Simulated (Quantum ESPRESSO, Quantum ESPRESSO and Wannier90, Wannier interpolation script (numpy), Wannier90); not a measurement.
**MnHg: Hall response under strain**

Aim: follow the Hall conductivities of MnHg as the cell is strained.

Calculated with Quantum ESPRESSO and Wannier90; PBE, plane waves, spinors with spin–orbit coupling; Wannier interpolation.

**1. Set-up**

Symmetry: P4/mmm, No. 123, tetragonal system. The conventional cell has a = 3.288 Å, b = 3.288 Å, c = 3.313 Å, α = 90.00°, β = 90.00°, γ = 90.00°. Nearest to Mn lie 8 Hg at 2.85 Å. Nearest to Hg lie 8 Mn at 2.85 Å. Farther neighbours are not listed.

The cell is taken from the Crystallography Open Database. 

**2. The state with spin–orbit coupling, Quantum ESPRESSO**

Without spin–orbit coupling the anomalous Hall conductivity of a collinear magnet vanishes, so the run uses two-component states. It also sets the energy scale for the windows of the Wannier step. With the coupling on, the direction of the moments lowers the symmetry and decides which components may be finite.

Starting order: parallel moments, majority spin along (0.00, 0.00, 1.00).

Input file scf.in:

```
&control
  calculation = 'scf', prefix = 'w', outdir = './tmp', pseudo_dir = './pseudo'
/
&system
  ibrav = 0, nat = 2, ntyp = 2
  ecutwfc = 82
  occupations = 'smearing', smearing = 'fd', degauss = 0.003675
  nbnd = 55
  noncolin = .true., lspinorb = .true.
  starting_magnetization(1) = 0.350, angle1(1) = 0.0000, angle2(1) = 0.0000
/
&electrons
  conv_thr = 1e-09, mixing_beta = 0.4, mixing_mode = 'plain', electron_maxstep = 100
/
CELL_PARAMETERS angstrom
 3.28800000 0.00000000 0.00000000
 0.00000000 3.28800000 0.00000000
 0.00000000 0.00000000 3.31300000
ATOMIC_SPECIES
 Mn 1.0 Mn.upf
 Hg 1.0 Hg.upf
ATOMIC_POSITIONS crystal
 Mn 0.50000000 0.50000000 0.50000000
 Hg 0.00000000 0.00000000 0.00000000
K_POINTS automatic
 6 6 6 0 0 0
```

Started as:

```sh
$ OMP_NUM_THREADS=1 mpirun -n 4 pw.x -nk 4 -in scf.in > scf.out
```

What it wrote:

```text
[excerpt: banner, timings and solver notes left out]
Program PWSCF v.7.5 starts
     bravais-lattice index     =            0
     lattice parameter (alat)  =       6.2134  a.u.
     unit-cell volume          =     241.7028 (a.u.)^3
     number of atoms/cell      =            2
     number of atomic types    =            2
     number of electrons       =        35.00
     number of Kohn-Sham states=           55
[...]
Called by *egterg:
     Called by h_psi:
                                        0.00s GPU  (     464 calls)
     General routines
     Parallel routines
=------------------------------------------------------------------------------=
   JOB DONE.
=------------------------------------------------------------------------------=
=------------------------------------------------------------------------------=
   JOB DONE.
=------------------------------------------------------------------------------=
[key lines of the parts left out:]
total magnetization       =     0.00    -0.00     3.98 Bohr mag/cell
!    total energy              =    -551.49476806 Ry
the Fermi energy is    16.7069 ev
convergence has been achieved in  12 iterations
```

It took 53 s on 4 MPI ranks of Arm Neoverse V2, shared host.

Numbers from this step:

* Fermi energy: 16.71 eV
* magnetization: 0, 0, 3.98 μB
* absolute magnetization: 4.21 μB

The run ends ferromagnetic, in the typed pattern.

**3. Non-self-consistent run**

This interface needs every point of a uniform mesh, without symmetry, and many empty states for the outer window.

Input file nscf.in:

```
&control
  calculation = 'nscf', prefix = 'w', outdir = './tmp', pseudo_dir = './pseudo', verbosity = 'low'
/
&system
  ibrav = 0, nat = 2, ntyp = 2
  ecutwfc = 82
  occupations = 'smearing', smearing = 'fd', degauss = 0.003675
  nbnd = 90
  noncolin = .true., lspinorb = .true.
  starting_magnetization(1) = 0.350, angle1(1) = 0.0000, angle2(1) = 0.0000
  nosym = .true., noinv = .true.
/
&electrons
  conv_thr = 1e-09, mixing_beta = 0.4, mixing_mode = 'plain', electron_maxstep = 100, diago_full_acc = .true.
/
CELL_PARAMETERS angstrom
 3.28800000 0.00000000 0.00000000
 0.00000000 3.28800000 0.00000000
 0.00000000 0.00000000 3.31300000
ATOMIC_SPECIES
 Mn 1.0 Mn.upf
 Hg 1.0 Hg.upf
ATOMIC_POSITIONS crystal
 Mn 0.50000000 0.50000000 0.50000000
 Hg 0.00000000 0.00000000 0.00000000
K_POINTS crystal
64
 0.0000000000 0.0000000000 0.0000000000 0.01562500
 0.0000000000 0.0000000000 0.2500000000 0.01562500
 0.0000000000 0.0000000000 0.5000000000 0.01562500
 ... (the rest of the uniform mesh)
```

Started as:

```sh
$ OMP_NUM_THREADS=1 mpirun -n 4 pw.x -nk 4 -in nscf.in > nscf.out
```

What it wrote:

```text
[excerpt: banner, timings and solver notes left out]
[banner, memory and clock lines left out]
     bravais-lattice index     =            0
     lattice parameter (alat)  =       6.2134  a.u.
     unit-cell volume          =     241.7028 (a.u.)^3
     number of atoms/cell      =            2
     number of atomic types    =            2
     number of electrons       =        35.00
     number of Kohn-Sham states=           90
     kinetic-energy cutoff     =      82.0000  Ry
     charge density cutoff     =     328.0000  Ry
[...]
35.5820  35.6065  36.8858  37.6073  40.0220  40.0813  40.2480  40.3869
    40.7021  40.8340  41.0669  41.3455  42.3745  42.6629  43.8846  44.4883
    46.6053  46.6869  47.1011  47.1614  50.3650  50.5434  50.9907  51.1901
    52.7925  52.8549  53.4085  53.4769  53.6155  54.2632  54.5242  54.6871
    54.7850  54.9704
     the Fermi energy is    16.5984 ev
     (compare with:    16.7069 eV, computed in scf)
     XML data file, pseudopotentials, collected wavefunctions
                                        0.00s GPU  (     590 calls)
                                        0.00s GPU  (     590 calls)
```

Wall time 1.7 min (4 MPI ranks); 7 min of CPU time.

**4. The interface to Wannier90**

Overlaps between neighbouring points give spreads and the position operator; the spin matrices serve the spin current.

Input file pw2wan.in:

```
&inputpp
  outdir = './tmp', prefix = 'w', seedname = 'w'
  write_mmn = .true., write_amn = .true., write_spn = .true., spn_formatted = .true.
/
```

Started as:

```sh
$ OMP_NUM_THREADS=1 mpirun -n 4 pw2wannier90.x -in pw2wan.in > pw2wannier90.out
```

What it wrote:

```text
[excerpt: banner, timings and solver notes left out]
[banner, memory and clock lines left out]
     Reading nscf_save data
     ./tmp/w.save/
     IMPORTANT: XC functional enforced from input :
     Exchange-correlation= PBE
                           (   1   4   3   4   0   0   0)
     Any further DFT definition will be discarded
     Please, verify this is what you really want
     Reading collected, re-writing distributed wavefunctions
      Spin CASE ( non-collinear )
  Wannier mode is: standalone
  -----------------
  *** Reading nnkp
  -----------------
[...]
0.500000    0.500000    0.503802  1  1  1    1.000000
[... cut ...]
  *** Compute  A projections
  Number of local k points =       64
  AMN calculated
  ---------------
  *** Compute  M
  ---------------
  Number of local k points =       64
  MMN calculated
  ------------------
  *** Compute  Spin
  ------------------
  Number of local k points =       64
  SPIN calculated
  *** Orbital terms are not computed
  *** SHC terms are not computed
  ----------------
  *** Write bands
  ----------------
  *** Plot info is not printed
  *** Parity info is not printed
  ------------
  *** Stop pp
  ------------
     Internal routines:
     Internal routines:
```

The job ended after 24 s (4 MPI ranks).

**5. Wannier90**

The subspace is chosen for smoothness across the zone with the frozen states kept; with no localisation steps the functions are the projections of the trial orbitals on that subspace.

Input file w.win:

```
num_wann = 36
num_bands = 74
exclude_bands = 1-16
dis_win_max = 51.94
dis_froz_max = 19.71
dis_num_iter = 100
dis_conv_tol = 1e-7
dis_mix_ratio = 0.8
num_iter = 0
conv_tol = 1e-6
conv_window = 4
num_print_cycles = 50
guiding_centres = true
spinors = true
spn_formatted = true
write_u_matrices = true
begin projections
f=0.500000,0.500000,0.500000:s;p;d
f=0.000000,0.000000,0.000000:s;p;d
end projections
begin unit_cell_cart
ang
 3.28800000 0.00000000 0.00000000
 0.00000000 3.28800000 0.00000000
 0.00000000 0.00000000 3.31300000
end unit_cell_cart
begin atoms_frac
Mn 0.50000000 0.50000000 0.50000000
Hg 0.00000000 0.00000000 0.00000000
end atoms_frac
mp_grid = 4 4 4
begin kpoints
 0.0000000000 0.0000000000 0.0000000000
 0.0000000000 0.0000000000 0.2500000000
 0.0000000000 0.0000000000 0.5000000000
 ... (the rest of the uniform mesh)
end kpoints
```

Started as:

```sh
$ OMP_NUM_THREADS=1 mpirun -n 4 wannier90.x w > wannier90.out
```

What it wrote:

```text
[excerpt: banners, tables of k-points and intermediate centres left out]
                                    SYSTEM
                                    ------
                              Lattice Vectors (Ang)
                    a_1     3.288000   0.000000   0.000000
                    a_2     0.000000   3.288000   0.000000
                    a_3     0.000000   0.000000   3.313000
                   Unit Cell Volume:      35.81666  (Ang^3)
                        Reciprocal-Space Vectors (Ang^-1)
                    b_1     1.910944   0.000000   0.000000
[...]
 All done: wannier90 exiting
```

This step gave:

```yaml
gauge_invariant_spread: 25.74 Å²
diagonal_spread: 5.47e-4 Å²
off_diagonal_spread: 18.96 Å²
total_spread: 44.69 Å²
```

Interpolated by postw90 (geninterp) along a path through the zone, the model misses the run's bands near the Fermi energy by 11 meV r.m.s. (58 meV at most).

**6. Sums over the zone**

The Berry curvature peaks sharply where spin–orbit coupling splits states near the Fermi energy, so the sum is repeated on finer meshes, and a temperature smooths the occupation step.

A script takes Wannier90's subspace and gauge as they are, with no iterations of its own, and reads the exact spin matrices. Pairs of states closer than 0.02 eV are damped in the spin and orbital sums (the key broadening serves the optics alone). Meshes are rounded to multiples of the Wannier mesh, and the results are averaged over the point group, which imposes its zeros and equalities. Vectors are given as (σ_yz, σ_zx, σ_xy). The axis is that of the majority spin, which the programs print as a positive magnetization (up less down electrons); the magnetic moment of electrons points against their spin, so papers that count along it give the other sign.

Input file berry.in:

```
seed = w
model = wannier90
reduce_mesh = true
fermi_energy = 16.70690
temperature = 300
threads = 4
electrons = 19
moments = -0.000 -0.000 3.929  0.000 -0.000 -0.015
meshes = 28 28 28  64 64 64  96 96 96
outer_window = 6.65 51.94
frozen_window = 6.65 19.71
broadening = 0.2
plane = -0.5 -0.0 -0.5  1 0 0  0 0 1
plane_points = 61
node_window = 0.2
node_mesh = 14
```

Started as:

```sh
$ python berry.py berry.in
```

What it wrote:

```text
Wannier interpolation of Berry-phase quantities

 bands 74, functions 36, k-points 64 (4 4 4), neighbours 6
 states in the outer window: 64 to 73; frozen: 22 to 26
 subspace: Omega_I = 25.7352 A^2 [...]; least singular value of the projections 2.35e-01; [...]; share on the trial orbitals 0.9891
 total spread 44.6933 A^2
   n      centre (A)                     spread (A^2)
   1    1.6440    1.6440    1.6565     2.0247
   2    1.6440    1.6440    1.6565     1.9896
   3    1.6440    1.6440    1.6565     1.9376
   4    1.6440    1.6440    1.6565     2.0556
   5    1.6440    1.6440    1.6565     1.9372
   6    1.6440    1.6440    1.6565     2.0497
[...]
sums are averaged over 16 operations of the point group (8 with time reversal)
 Fermi level of the model for 19 electrons at 300 K: 16.6467 eV (-60 meV from the typed one)
 model ready after 10 s

 anomalous Hall conductivity at the Fermi level (S/cm)
   mesh            T = 0: yz          zx          xy    |  T: yz          zx          xy       seconds   points summed
   28   28   28          0.0         0.0        47.2  |         0.0         0.0        27.0      14.3     21952
   64   64   64          0.0         0.0        26.6  |         0.0         0.0        19.3      16.4     25920
   96   96   96          0.0         0.0        23.7  |         0.0         0.0        17.2      49.1     75712
 mesh 28 28 28: spin Hall z:xy x:yz y:zx     113.0     -21.2     -43.5; orbital     712.7     764.7     782.4; Nernst   0.000   0.000  -0.272
 mesh 64 64 64: spin Hall z:xy x:yz y:zx     110.8     -18.4     -48.7; orbital     709.0     770.2     790.1; Nernst   0.000   0.000  -0.258
 mesh 96 96 96: spin Hall z:xy x:yz y:zx     110.3     -14.7     -50.0; orbital     709.3     771.0     789.7; Nernst   0.000   0.000  -0.262
 largest part removed by the averaging on the shifted mesh 28 28 28 (noise of model and mesh): ahc 6, shc 13, ohc 9

 at the Fermi level, T = 300 K: states below 19.000, density of states 1.346 /eV a cell
 anomalous Nernst conductivity yz zx xy (A/(m K)):     0.000     0.000    -0.262
 plasma energies xx yy zz (eV):    5.865    5.865    5.686
 spin moment of the model (muB):    0.000    0.000    3.987
 orbital moment about the atoms (muB):   0.0000   0.0000   0.0236
 spin Hall conductivity ((hbar/e) S/cm); rows current, columns field
   x         0.0        0.0        0.0
             0.0        0.0      -14.7
             0.0       50.0        0.0
   y         0.0        0.0       14.7
             0.0        0.0        0.0
           -50.0        0.0        0.0
   z         0.0      110.3        0.0
          -110.3        0.0        0.0
             0.0        0.0        0.0
 orbital (atom-centred) Hall conductivity ((hbar/e) S/cm); rows current, columns field
   x         0.0        0.0        0.0
             0.0        0.0      771.0
             0.0     -789.7        0.0
   y         0.0        0.0     -771.0
             0.0        0.0        0.0
           789.7        0.0        0.0
   z         0.0      709.3        0.0
          -709.3        0.0        0.0
             0.0        0.0        0.0
[...]
curvature map on 61 x 61 points: largest |Omega| x y z (A^2)       39.4        0.0       21.9

 touching points of neighbouring bands within 0.2 eV: 26 found (4 s; the search isn't exhaustive)
    k (fractional)              lower band  E-EF (eV)  Chern number
  -0.2746  -0.0593   0.0000       19       0.162 line or unresolved
  -0.0593  -0.2746   0.0000       19       0.162 line or unresolved
   0.0899  -0.2788   0.0000       19       0.171 line or unresolved
  -0.2788   0.0899   0.0000       19       0.171 line or unresolved
   0.1577   0.2954   0.0000       19       0.166 line or unresolved
   0.2954   0.1577   0.0000       19       0.166 line or unresolved
  -0.2774   0.0812   0.0000       19       0.169 line or unresolved
   0.0812  -0.2774   0.0000       19       0.169 line or unresolved
   0.0208  -0.2718   0.0000       19       0.154 line or unresolved
  -0.2718   0.0208   0.0000       19       0.154 line or unresolved
  -0.0921   0.2791   0.0000       19       0.172 line or unresolved
   0.2791  -0.0921   0.0000       19       0.172 line or unresolved
   0.0000   0.0000  -0.2627       19       0.143       -1
  -0.1863   0.3065   0.0000       19       0.125 line or unresolved
   0.3065  -0.1863   0.0000       19       0.125 line or unresolved
   0.0908   0.2789   0.0000       19       0.172 line or unresolved
   0.2789   0.0908   0.0000       19       0.172 line or unresolved
   0.2725  -0.0348   0.0000       19       0.156 line or unresolved
  -0.0348   0.2725   0.0000       19       0.156 line or unresolved
   0.1826  -0.3049   0.0000       19       0.132 line or unresolved
  -0.3049   0.1826   0.0000       19       0.132 line or unresolved
   0.0526   0.2739   0.0000       19       0.160 line or unresolved
   0.2739   0.0526   0.0000       19       0.160 line or unresolved
  -0.3464  -0.2616   0.0000       19      -0.156 line or unresolved
  -0.2616  -0.3464   0.0000       19      -0.156 line or unresolved
   0.0000   0.0000   0.2627       19       0.143       +1

 done after 99 s
```

Elapsed: 99 s, on 4 threads; peak memory 0.36 GiB; 6 min of CPU time.

Counting electrons on the dense mesh moves the Fermi energy by -60 meV from the typed one; the mesh and smearing of the self-consistent run and the miss of the model all enter. All sums of the script use the moved value.

The model follows the run's bands within 1.5 eV of the Fermi energy to 11 meV r.m.s. and 58 meV at worst, inside the 50 and 400 meV that were set as limits.

On the meshes from coarse to fine the Hall conductivity along the spin axis at 300 K reads 27, 19 and 17 S/cm. The value is small, and the last step changes it by about 2.

On the meshes from coarse to fine the spin Hall component z:xy at 300 K reads 113, 111 and 110 (hbar/e) S/cm. The last step changes it by under 1 %, so at the Fermi energy the sum has settled for this model.

T = 300 K, mesh [96, 96, 96]. Anomalous Hall conductivity, xy against shift of the Fermi energy, zero at the neutral filling:

shift of the Fermi energy (eV), anomalous Hall conductivity, xy (S/cm) and a bar from the least value:
```
    -1.50       -149 ##########
    -1.40       -180 #########
    -1.30       -237 #######
    -1.20       -240 #######
    -1.10       -233 #######
    -1.00       -262 ######
    -0.90       -354 ##
    -0.80       -389 #
    -0.65       -339 ###
    -0.55       -266 ######
    -0.45       -256 ######
    -0.35       -198 ########
    -0.25       -112 ###########
    -0.15        -49 ##############
    -0.05         -2 ################
     0.00         17 ################
     0.05         34 #################
     0.15         68 ##################
     0.25        -60 #############
     0.35       -104 ############
     0.45       -229 #######
     0.55       -326 ###
     0.65       -410 
     0.80        259 ##########################
     0.90        367 ##############################
     1.00        130 #####################
     1.10         94 ###################
     1.20        -47 ##############
     1.30       -275 #####
     1.40        228 #########################
     1.50        284 ###########################
```

T = 300 K, mesh [96, 96, 96]. Spin Hall conductivity, z:xy against shift of the Fermi energy, zero at the neutral filling:

```tsv
shift of the Fermi energy (eV)	spin Hall conductivity, z:xy ((hbar/e) S/cm)
-1.50	261
-1.40	211
-1.30	166
-1.20	143
-1.10	137
-1.00	128
-0.90	122
-0.80	163
-0.65	187
-0.55	168
-0.45	168
-0.35	159
-0.25	145
-0.15	133
-0.05	119
0.00	110
0.05	99.2
0.15	69.1
0.25	-4.6
0.35	-48.6
0.45	-150
0.55	-234
0.65	-286
0.80	-168
0.90	-163
1.00	-138
1.10	-76
1.20	15.9
1.30	57.3
1.40	-42.2
1.50	-27.5
```

**7. Self-consistent run, Quantum ESPRESSO**

The cell is changed (axial strain +0.040, counted from the unstrained cell), and the chain is run anew.

Starting order: parallel moments, majority spin along (0.00, 0.00, 1.00).

The cell differs from the one that the last finished run ended in (a 3.288 → 3.224 Å, b 3.288 → 3.224 Å, c 3.313 → 3.446 Å).

scf.in: that of step 2 with these lines changed.

```diff
@@ -15,5 +15,5 @@
 CELL_PARAMETERS angstrom
- 3.28800000 0.00000000 0.00000000
- 0.00000000 3.28800000 0.00000000
- 0.00000000 0.00000000 3.31300000
+ 3.22414926 0.00000000 0.00000000
+ 0.00000000 3.22414926 0.00000000
+ 0.00000000 0.00000000 3.44552000
 ATOMIC_SPECIES
@@ -25,2 +25,2 @@
 K_POINTS automatic
- 6 6 6 0 0 0
+ 7 7 6 0 0 0
```

Started as:

```sh
$ OMP_NUM_THREADS=1 mpirun -n 4 pw.x -nk 4 -in scf.in > scf.out
```

What it wrote:

```text
[excerpt: banner, timings and solver notes left out]
[banner, memory and clock lines left out]
     bravais-lattice index     =            0
     lattice parameter (alat)  =       6.0928  a.u.
     unit-cell volume          =     241.7028 (a.u.)^3
     number of atoms/cell      =            2
     number of atomic types    =            2
     number of electrons       =        35.00
[...]
xc contribution           =     -92.08409205 Ry
     ewald contribution        =    -361.88808849 Ry
     total magnetization       =     0.00    -0.00     3.93 Bohr mag/cell
     absolute magnetization    =     4.20 Bohr mag/cell
     convergence has been achieved in  12 iterations
     XML data file, charge density, pseudopotentials, collected wavefunctions
                                        0.00s GPU  (     474 calls)
                                        0.00s GPU  (     474 calls)
[key lines of the parts left out:]
!    total energy              =    -551.49523305 Ry
the Fermi energy is    16.6303 ev
```

Run time: 56 s. Hardware: 4 MPI ranks; 3.7 min of CPU time.

Numbers from this step:

| Quantity | Value |
| --- | --- |
| Fermi energy | 16.63 eV |
| magnetization | 0, 0, 3.93 μB |
| absolute magnetization | 4.2 μB |

The run ends ferromagnetic, in the typed pattern.

(Continued in part 2 of 2.)

[Logs and program files are shortened in this print: banners, set-up blocks, solver, clock and traceback lines can be left out without a mark of their own.]

[Logs are printed without paths, hosts, clocks, repeated set-up lines and the standing remarks that a program may print on its own settings, such as how far it seeks lower states.]

[Hosts, paths, dates, database ids (printed as entryN), source tags and the programs' standing remarks are cut or masked in the printed files.]

[Where a cell is said to come from a database of computed structures, the database is the Materials Project.]

[Lattice constants of own cells that a recipe calls measured were typed without a cited source.]
